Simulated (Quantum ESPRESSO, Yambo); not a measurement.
Planning a run of Yambo 5.3.0 on CaF2 (Fluorite). The input:

```
HF_and_locXC
gw0
dyson
ppa
em1d
rim_cut
RandQpts= 1000000
RandGvec= 1 RL
EXXRLvcs= 72 Ry
VXCRLvcs= 288 Ry
Chimod= "HARTREE"
% BndsRnXp
 1 | 492 |
%
NGsBlkXp= 26 Ry
% LongDrXp
 1 | 1 | 1 |
%
% GbndRnge
 1 | 492 |
%
DysSolver= "n"
ExtendOut
PPAPntXp= 27.21138 eV
% QPkrange
 7 | 7 | 11 | 14 |
 1 | 1 | 11 | 14 |
%
```

```sh
OMP_NUM_THREADS=1 mpirun -n 4 yambo -F gw3.in -J gw3 -C gw3 > gw3.log
```

The stored states that it reads are on a 4×4×4 mesh. It takes space group Fm-3m (No. 225, cubic). Conventional cell: a = 5.462 Å, b = 5.462 Å, c = 5.462 Å, α = 90.00°, β = 90.00°, γ = 90.00°. Nearest to Ca lie 8 F at 2.37 Å. Nearest to F lie 4 Ca at 2.37 Å. Farther neighbours and most contacts between anions are not listed.

How long will it take on 4 MPI ranks of Arm Neoverse V1, shared host, and how much memory?

It took 26 min; on shared hardware allow 13 min to 51 min. Peak host memory was 2.2 GiB.

The screening grows as filled bands × empty bands × pairs of k points, times the square of the screening basis for the matrix.

[Paths, hosts, dates, memory and timing lines, banners, echoed tables and standing remarks are left out of the program output.]

[Logs are printed without paths, hosts, clocks, repeated set-up lines and the standing remarks that a program may print on its own settings, such as how far it seeks lower states.]

[Runs of the session that timed out or met a known fault of the program may be left out.]

[Hosts, paths, dates, database ids (printed as entryN), source tags and the programs' standing remarks are cut or masked in the printed files.]

[This study's Quantum ESPRESSO runs used version 7.5.]
